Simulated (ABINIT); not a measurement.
# Barium (Im-3m): phonons and their coupling to the electrons, part 5 of 5

Aim: phonons of metallic Barium (Im-3m) and how strongly they couple to the electrons.

ABINIT 10.8.3; DFT PBE, scalar-relativistic, plane waves, PseudoDojo norm-conserving pseudopotentials.

So far, electron-phonon coupling constant: step 10 (coupling on the Fermi surface) 0.292. Also logarithmic mean frequency weighted by the coupling (K): step 10 53.5. The relaxed cell has a = 5.028 Å (conventional setting).

The database entry behind the starting cell differs from later determinations by our own check (0.1 to 0.3 % short, probably kX units), so it need not match the best structure at ambient conditions.

## (11) Coupling on the Fermi surface

The same sum with Gaussians of 0.14 eV shows how far λ hangs on the way of summing.

Input file eph.abi:

```
# electron-phonon driver
optdriver 7
eph_task 1
getwfk_filepath "nscfo_WFK"
getddb_filepath "all_DDB"
getdvdb_filepath "all_DVDB"
ddb_ngqpt 4 4 4
eph_intmeth 1
eph_fsmear 0.005
eph_fsewin 0.15
symdynmat 0
dipdip 0
dipquad 0
quadquad 0
ph_ngqpt 12 12 12
ph_nqshift 1
ph_qshift 0.0 0.0 0.0
ph_intmeth 1
ph_smear 3.0 meV
ph_ndivsm 8
ph_nqpath 6
ph_qpath 
    0.0 0.0 0.0
    0.5 -0.5 0.5
    0.0 0.0 0.5
    0.0 0.0 0.0
    0.25 0.25 0.25
    0.5 -0.5 0.5
prtphdos 0

# basis, mesh and filling
ecut 21.5
ngkpt 24 24 24
nshiftk 1
shiftk 0.0 0.0 0.0
istwfk *1
occopt 7
tsmear 0.01
nband 11
nstep 100
diemac 1000000.0
prtebands 0
prtgsr 0

# cell and atoms
acell 3*1.0 Angstrom
rprim 
    -2.514019909 2.514019909 2.514019909
    2.514019909 -2.514019909 2.514019909
    2.514019909 2.514019909 -2.514019909
ntypat 1
znucl 56
natom 1
typat 1
xred 
    0.0 0.0 0.0
pp_dirpath "./pseudo"
pseudos "Ba.upf"
```

The run is started by

```console
$ OMP_NUM_THREADS=1 mpirun -n 4 abinit eph.abi > eph.log
```

eph.abo, the main output file:

```text
[banners, grids, parts of the stress and lines that vanish by symmetry left out]
- input  file    -> eph.abi
- output file    -> eph.abo
- root for input  files -> ephi
- root for output files -> epho

 Symmetries : space group Im -3 m (#229); Bravais cI (body-center cubic)
================================================================================
 Values of the parameters that define the memory need of the present run
     intxc =       0    ionmov =       0      iscf =       7    lmnmax =       6
     lnmax =       6     mgfft =      36  mpssoang =       3    mqgrid =    3001
     natom =       1  nloc_mem =       1    nspden =       1   nspinor =       1
    nsppol =       1      nsym =      48    n1xccc =    2501    ntypat =       1
    occopt =       7   xclevel =       2
-    mband =          11        mffmem =           1         mkmem =         104
       mpw =        2093          nfft =       46656          nkpt =         413
================================================================================
================================================================================

--------------------------------------------------------------------------------
------------- Echo of variables that govern the present computation ------------
--------------------------------------------------------------------------------
-
- outvars: echo of selected default values
-   iomode0 =  0 , fftalg0 =312 , wfoptalg0 =  0
-
- outvars: echo of global parameters not present in the input file
-  max_nthreads =    1
-
 -outvars: echo values of preprocessed input variables --------
            acell      1.8897261259E+00  1.8897261259E+00  1.8897261259E+00 Bohr
              amu      1.37327000E+02
        ddb_ngqpt        4    4    4
           dipdip           0
          dipquad           0
             ecut      2.15000000E+01 Hartree
       eph_fsewin      1.50000000E-01 Hartree
       eph_fsmear      5.00000000E-03 Hartree
      eph_intmeth           1
-          fftalg         312
           istwfk        1    0    0    0    0    0    0    0    0    0
                         0    0    1    0    0    0    0    0    0    0
                         0    0    0    0    0    0    0    0    0    0
                         0    0    0    0    0    0    0    0    0    0
                         0    0    0    0    0    0    0    0    0    0
                       outvar_i_n : Printing only first  50 k-points.
              ixc     -101130
              kpt      0.00000000E+00  0.00000000E+00  0.00000000E+00
                       4.16666667E-02  0.00000000E+00  0.00000000E+00
                       8.33333333E-02  0.00000000E+00  0.00000000E+00
                       1.25000000E-01  0.00000000E+00  0.00000000E+00
                       [...]
                       outvar_i_n : Printing only first  50 k-points.
         kptrlatt       24    0    0      0   24    0      0    0   24
          kptrlen      1.97487426E+02
P           mkmem         104
            natom           1
            nband          11
            ngfft          36      36      36
             nkpt         413
            nstep         100
             nsym          48
           ntypat           1
              occ      2.000000  2.000000  2.000000  2.000000  2.000000  0.000000
                       0.000000  0.000000  0.000000  0.000000  0.000000
                       2.000000  2.000000  2.000000  2.000000  2.000000  0.000000
                       0.000000  0.000000  0.000000  0.000000  0.000000
                       [...]
                       prtocc : prtvol=0, do not print more k-points.
           occopt           7
        optdriver           7
       ph_intmeth        1
        ph_ndivsm           8
         ph_ngqpt       12   12   12
        ph_nqpath           6
         ph_smear      1.10247967E-04 Hartree
        prtebands           0
           prtgsr           0
         prtphdos           0
         quadquad           0
            rprim     -2.5140199090E+00  2.5140199090E+00  2.5140199090E+00
                       2.5140199090E+00 -2.5140199090E+00  2.5140199090E+00
                       2.5140199090E+00  2.5140199090E+00 -2.5140199090E+00
          spgroup         229
        symdynmat        0
           symrel      1  0  0   0  1  0   0  0  1      -1  0  0   0 -1  0   0  0 -1
                      -1 -1 -1   0  0  1   0  1  0       1  1  1   0  0 -1   0 -1  0
                       0  1  0   1  0  0  -1 -1 -1       0 -1  0  -1  0  0   1  1  1
                       0  0  1  -1 -1 -1   1  0  0       0  0 -1   1  1  1  -1  0  0
                       [...]
            typat      1
              wtk        0.00007    0.00087    0.00087    0.00087    0.00087    0.00087
                         0.00087    0.00087    0.00087    0.00087    0.00087    0.00087
                         0.00043    0.00174    0.00347    0.00347    0.00347    0.00347
                         0.00347    0.00347    0.00347    0.00347    0.00347    0.00347
                       [...]
                       outvars : Printing only first  50 k-points.
            znucl       56.00000

================================================================================

 chkinp: Checking input parameters for consistency.

================================================================================
== DATASET  1 ==================================================================
-   mpi_nproc: 4, omp_nthreads: 1 (-1 if OMP is not activated)

--- !DatasetInfo
iteration_state: {dtset: 1, }
dimensions: {natom: 1, nkpt: 413, mband: 11, nsppol: 1, nspinor: 1, nspden: 1, mpw: 2093, }
cutoff_energies: {ecut:  21.5, pawecutdg:  -1.0, }
electrons: {nelect:   1.00000000E+01, charge:   0.00000000E+00, occopt:   7.00000000E+00, tsmear:   1.00000000E-02, }
meta: {optdriver: 7, eph_task: 1, }
...

 mkfilename: getwfk from: nscfo_WFK

 mkfilename: getddb from: all_DDB

 mkfilename: getdvdb from: all_DVDB

- Reading GS states from WFK file: nscfo_WFK
- Reading DDB from file: all_DDB
- Reading DVDB from file: all_DVDB

  ==== Info on the Cryst% object ====
 Real(R)+Recip(G) space primitive vectors, cartesian coordinates (Bohr,Bohr^-1):
 R(1)= -4.7508091  4.7508091  4.7508091  G(1)=  0.0000000  0.1052452  0.1052452
 R(2)=  4.7508091 -4.7508091  4.7508091  G(2)=  0.1052452  0.0000000  0.1052452
 R(3)=  4.7508091  4.7508091 -4.7508091  G(3)=  0.1052452  0.1052452  0.0000000
 Unit cell volume ucvol=  4.2890660E+02 bohr^3
 Angles (23,13,12)=  1.09471221E+02  1.09471221E+02  1.09471221E+02 degrees
 Time-reversal symmetry is present
 Reduced atomic positions [iatom, xred, symbol]:
    1)    0.0000000  0.0000000  0.0000000  Ba

 DDB file with 8 blocks has been read.
- Cannot find dielectric tensor and Born effective charges in DDB file: all_DDB
 Values initialized with zeros.
- Cannot find quadrupole tensor in DDB file: all_DDB
 Values initialized with zeros.
       Homogeneous q point set in the B.Z.
 Grid q points  :       64
  1)   0.00000000E+00  0.00000000E+00  0.00000000E+00
  2)   2.50000000E-01  0.00000000E+00  0.00000000E+00
  3)   5.00000000E-01  0.00000000E+00  0.00000000E+00
  4)  -2.50000000E-01  0.00000000E+00  0.00000000E+00
  5)   0.00000000E+00  2.50000000E-01  0.00000000E+00
  6)   2.50000000E-01  2.50000000E-01  0.00000000E+00
  7)   5.00000000E-01  2.50000000E-01  0.00000000E+00
  8)  -2.50000000E-01  2.50000000E-01  0.00000000E+00
  9)   0.00000000E+00  5.00000000E-01  0.00000000E+00
 10)   2.50000000E-01  5.00000000E-01  0.00000000E+00
 11)   5.00000000E-01  5.00000000E-01  0.00000000E+00
 12)  -2.50000000E-01  5.00000000E-01  0.00000000E+00
 13)   0.00000000E+00 -2.50000000E-01  0.00000000E+00
 14)   2.50000000E-01 -2.50000000E-01  0.00000000E+00
[...]
58)   2.50000000E-01  5.00000000E-01 -2.50000000E-01
 59)   5.00000000E-01  5.00000000E-01 -2.50000000E-01
 60)  -2.50000000E-01  5.00000000E-01 -2.50000000E-01
 61)   0.00000000E+00 -2.50000000E-01 -2.50000000E-01
 62)   2.50000000E-01 -2.50000000E-01 -2.50000000E-01
 63)   5.00000000E-01 -2.50000000E-01 -2.50000000E-01
 64)  -2.50000000E-01 -2.50000000E-01 -2.50000000E-01

 The interatomic forces have been obtained

--- Pseudopotential description ------------------------------------------------
- pspini: atom type   1  psp file is ./pseudo/Ba.upf

   2.67515015E+02                                ecore*ucvol(ha*bohr**3)
--------------------------------------------------------------------------------

 Linear tetrahedron method.
 Mesh step:  10.0 (meV) with npts: 4038
 From emin: -27.3 to emax:  13.1 (eV)
 Number of k-points in the IBZ: 413
 Fermi level:   4.09566082E+00 (eV)
 Total electron DOS at Fermi level in states/eV:   1.19556399E+00
 Total number of electrons at eF:   10.0

- Writing electron DOS to file: epho_EDOS

 ==== Fermi surface info ====
 FS integration done with gaussian method and broadening:  0.1 (meV)
 Total number of k-points in the full mesh: 13824
 For spin: 1
    Number of BZ k-points close to the Fermi surface: 13824 [100.0 %]
    Maximum number of bands crossing the Fermi level: 6
    min band: 5
    Max band: 10

 q-point =    0.000000E+00    0.000000E+00    0.000000E+00
 Mode number    Frequency (Ha)  Linewidth (Ha)  Lambda(q,n)
    1        0.000000E+00    0.000000E+00    0.000000E+00
    2        0.000000E+00    0.000000E+00    0.000000E+00
    3        0.000000E+00    0.000000E+00    0.000000E+00

 q-point =    2.500000E-01    0.000000E+00    0.000000E+00
 Mode number    Frequency (Ha)  Linewidth (Ha)  Lambda(q,n)
    1        7.668464E-05    7.364729E-08    1.225368E-01
    2        1.641758E-04    7.484256E-08    2.716795E-02
    3        2.329370E-04    3.541800E-07    6.386656E-02

 q-point =    5.000000E-01    0.000000E+00    0.000000E+00
 Mode number    Frequency (Ha)  Linewidth (Ha)  Lambda(q,n)
    1        1.069329E-04    7.357157E-07    6.295262E-01
    2        2.350804E-04    3.353564E-07    5.937456E-02
    3        3.342757E-04    1.549014E-07    1.356351E-02

 q-point =    2.500000E-01    2.500000E-01    0.000000E+00
 Mode number    Frequency (Ha)  Linewidth (Ha)  Lambda(q,n)
    1        1.554025E-04    3.915170E-07    1.586212E-01
    2        2.423660E-04    3.659394E-07    6.095264E-02
    3        3.108480E-04    5.140962E-07    5.205651E-02

 q-point =    2.500000E-01    2.500000E-01    2.500000E-01
 Mode number    Frequency (Ha)  Linewidth (Ha)  Lambda(q,n)
    1        2.545738E-04    1.144120E-06    1.727312E-01
    2        2.545738E-04    1.144120E-06    1.727312E-01
[...]
q-point =   -2.500000E-01    2.500000E-01    2.500000E-01
 Mode number    Frequency (Ha)  Linewidth (Ha)  Lambda(q,n)
[...]
3        2.298076E-04    1.536058E-07    2.845808E-02

 q-point =    5.000000E-01    5.000000E-01    2.500000E-01
 Mode number    Frequency (Ha)  Linewidth (Ha)  Lambda(q,n)
    1        2.092264E-04    1.734271E-07    3.876238E-02
    2        2.834696E-04    9.736413E-08    1.185531E-02
    3        3.347317E-04    8.136796E-08    7.105365E-03

 q-point =    5.000000E-01    5.000000E-01    5.000000E-01
 Mode number    Frequency (Ha)  Linewidth (Ha)  Lambda(q,n)
    1        3.356677E-04    2.521454E-07    2.189569E-02
    2        3.356677E-04    2.521454E-07    2.189569E-02
    3        3.356677E-04    2.521455E-07    2.189570E-02

 lambda=   0.2529

== END DATASET(S) ==============================================================
================================================================================

 -outvars: echo values of variables after computation
            acell      1.8897261259E+00  1.8897261259E+00  1.8897261259E+00 Bohr
           etotal      0.0000000000E+00
            fcart      0.0000000000E+00  0.0000000000E+00  0.0000000000E+00
           strten      0.0000000000E+00  0.0000000000E+00  0.0000000000E+00
================================================================================
```

The job ended after 6.4 min (4 MPI ranks of Arm Neoverse V2, shared host; 26 min of CPU time).

This step gave:

- electron-phonon coupling constant: 0.2529
- logarithmic mean frequency weighted by the coupling: 51.7 K

Couplings of single modes at the solved wavevectors; frequencies and widths converted from Hartree. Mode couplings:

| q (fractions) | mode | frequency (cm⁻¹) | lambda | linewidth (GHz) |
| --- | --- | --- | --- | --- |
| 0.25 0 0 | 1 | 16.8 | 0.1225 | 0.48 |
| 0.25 0 0 | 2 | 36 | 0.0272 | 0.49 |
| 0.25 0 0 | 3 | 51.1 | 0.0639 | 2.33 |
| 0.5 0 0 | 1 | 23.5 | 0.6295 | 4.84 |
| 0.5 0 0 | 2 | 51.6 | 0.0594 | 2.21 |
| 0.5 0 0 | 3 | 73.4 | 0.0136 | 1.02 |
| 0.25 0.25 0 | 1 | 34.1 | 0.1586 | 2.58 |
| 0.25 0.25 0 | 2 | 53.2 | 0.061 | 2.41 |
| 0.25 0.25 0 | 3 | 68.2 | 0.0521 | 3.38 |
| 0.25 0.25 0.25 | 1 | 55.9 | 0.1727 | 7.53 |
| 0.25 0.25 0.25 | 2 | 55.9 | 0.1727 | 7.53 |
| 0.25 0.25 0.25 | 3 | 55.9 | 0.1727 | 7.53 |
| -0.25 0.25 0.25 | 1 | 46.8 | 0.1254 | 3.83 |
| -0.25 0.25 0.25 | 2 | 50.4 | 0.0285 | 1.01 |
| -0.25 0.25 0.25 | 3 | 50.4 | 0.0285 | 1.01 |
| 0.5 0.5 0.25 | 1 | 45.9 | 0.0388 | 1.14 |
| 0.5 0.5 0.25 | 2 | 62.2 | 0.0119 | 0.64 |
| 0.5 0.5 0.25 | 3 | 73.5 | 0.0071 | 0.54 |
| 0.5 0.5 0.5 | 1 | 73.7 | 0.0219 | 1.66 |
| 0.5 0.5 0.5 | 2 | 73.7 | 0.0219 | 1.66 |
| 0.5 0.5 0.5 | 3 | 73.7 | 0.0219 | 1.66 |

ω_log is not in the output file: it is worked out here from the mode couplings with the weights of the stars. The run also writes an interpolated α²F; it is smeared by 3 meV, which distorts soft spectra, and is not used here.

λ sums to 0.25 on the q mesh, where the acoustic modes at Γ count as zero, against 0.29 by tetrahedra; the strongest single coupling, 0.63, is that of mode 1 at q = (0.5 0 0).

## (12) Electron-phonon sums

The same sum with Gaussians of 0.27 eV shows how far λ hangs on the way of summing.

Edit eph.abi of step 11 so:

```diff
@@ -8,3 +8,3 @@
 eph_intmeth 1
-eph_fsmear 0.005
+eph_fsmear 0.01
 eph_fsewin 0.15
```

eph.abo, the main output file:

```text
[banners, grids, parts of the stress and lines that vanish by symmetry left out]
- input  file    -> eph.abi
- output file    -> eph.abo
- root for input  files -> ephi
[...]
Symmetries : space group Im -3 m (#229); Bravais cI (body-center cubic)
[...]
mpw =        2093          nfft =       46656          nkpt =         413
[...]
== DATASET  1 ==================================================================
[...]
cutoff_energies: {ecut:  21.5, pawecutdg:  -1.0, }
[...]
Total number of k-points in the full mesh: 13824
[...]
lambda=   0.4080
[...]
fcart      0.0000000000E+00  0.0000000000E+00  0.0000000000E+00
           strten      0.0000000000E+00  0.0000000000E+00  0.0000000000E+00
================================================================================

[key lines of the parts left out:]
Fermi level:   4.09566082E+00 (eV)
```

The job ended after 6.4 min (4 MPI ranks).

Read from the output:

| Item | Value |
| --- | --- |
| electron-phonon coupling constant | 0.408 |
| logarithmic mean frequency weighted by the coupling | 48.5 K |

Couplings of single modes at the solved wavevectors; frequencies and widths converted from Hartree. Mode couplings:

| q (fractions) | mode | frequency (cm⁻¹) | lambda | linewidth (GHz) |
| --- | --- | --- | --- | --- |
| 0.25 0 0 | 1 | 16.8 | 0.3847 | 1.52 |
| 0.25 0 0 | 2 | 36 | 0.0671 | 1.22 |
| 0.25 0 0 | 3 | 51.1 | 0.0786 | 2.87 |
| 0.5 0 0 | 1 | 23.5 | 0.7936 | 6.1 |
| 0.5 0 0 | 2 | 51.6 | 0.072 | 2.68 |
| 0.5 0 0 | 3 | 73.4 | 0.0422 | 3.17 |
| 0.25 0.25 0 | 1 | 34.1 | 0.2479 | 4.03 |
| 0.25 0.25 0 | 2 | 53.2 | 0.0868 | 3.43 |
| 0.25 0.25 0 | 3 | 68.2 | 0.0646 | 4.2 |
| 0.25 0.25 0.25 | 1 | 55.9 | 0.1507 | 6.57 |
| 0.25 0.25 0.25 | 2 | 55.9 | 0.1507 | 6.57 |
| 0.25 0.25 0.25 | 3 | 55.9 | 0.1507 | 6.57 |
| -0.25 0.25 0.25 | 1 | 46.8 | 0.1349 | 4.12 |
| -0.25 0.25 0.25 | 2 | 50.4 | 0.0414 | 1.47 |
| -0.25 0.25 0.25 | 3 | 50.4 | 0.0414 | 1.47 |
| 0.5 0.5 0.25 | 1 | 45.9 | 0.1448 | 4.26 |
| 0.5 0.5 0.25 | 2 | 62.2 | 0.0279 | 1.51 |
| 0.5 0.5 0.25 | 3 | 73.5 | 0.0317 | 2.39 |
| 0.5 0.5 0.5 | 1 | 73.7 | 0.019 | 1.44 |
| 0.5 0.5 0.5 | 2 | 73.7 | 0.019 | 1.44 |
| 0.5 0.5 0.5 | 3 | 73.7 | 0.019 | 1.44 |

ω_log is not in the output file: it is worked out here from the mode couplings with the weights of the stars. The run also writes an interpolated α²F; it is smeared by 3 meV, which distorts soft spectra, and is not used here.

λ sums to 0.41 on the q mesh, where the acoustic modes at Γ count as zero, against 0.29 by tetrahedra; the strongest single coupling, 0.79, is that of mode 1 at q = (0.5 0 0).

## (13) The ways of summing compared

On a dense enough mesh, tetrahedra and narrow Gaussians give the same coupling.

λ by way of summing:

| Fermi-surface sums | lambda (q mesh) | ω_log (K) | CPU time (s) |
| --- | --- | --- | --- |
| tetrahedra | 0.292 | 53.5 | 324.1 |
| Gaussian 0.005 Ha | 0.2529 | 51.7 | 1547 |
| Gaussian 0.01 Ha | 0.408 | 48.5 | 1546 |

An estimate of Tc was made after this but is left out: it hangs exponentially on λ, which these sums or this cell don't settle.

On the q mesh λ spans 0.25 to 0.41, so the value hangs on the way of summing and is not settled.

## (14) Outcome

| Quantity | Value |
| --- | --- |
| space group after relaxation | Im-3m |
| volume per atom | 63.6 Å³ |
| q mesh | 4×4×4 |
| lowest mode on the q mesh (acoustic ones at the zone centre apart) | 16.8 cm⁻¹ |
| zero-point energy per atom | 9.16 meV |
| heat capacity at 300 K | 24.8 J/(mol atoms K) |
| vibrational entropy at 300 K | 62.6 J/(mol atoms K) |
| electron-phonon coupling constant | 0.292 |
| logarithmic mean frequency weighted by the coupling | 53.5 K |
| density of states at the Fermi level | 1.20 states/eV/cell |
| imaginary modes on the q mesh | none |

**Reading.** These meshes don't fix the electron-phonon coupling of Barium (Im-3m): λ on the q mesh runs from 0.25 to 0.41 with the way of summing, weak coupling throughout. Barium (Im-3m) is dynamically stable on the 4×4×4 mesh; its spectrum reaches 74 cm⁻¹. These are harmonic frequencies at zero temperature: anharmonic shifts and linewidths and thermal expansion are left out. Spin-orbit coupling is left out, which can matter for the heavy elements here. In a metal the frequencies hang on the k mesh and the smearing, most of all near Kohn anomalies.

[Host names and launcher messages were left out of these logs when they were recorded.]

[Logs are printed without paths, hosts, clocks, repeated set-up lines and the standing remarks that a program may print on its own settings, such as how far it seeks lower states.]

[Hosts, paths, dates, database ids (printed as entryN), source tags and the programs' standing remarks are cut or masked in the printed files.]
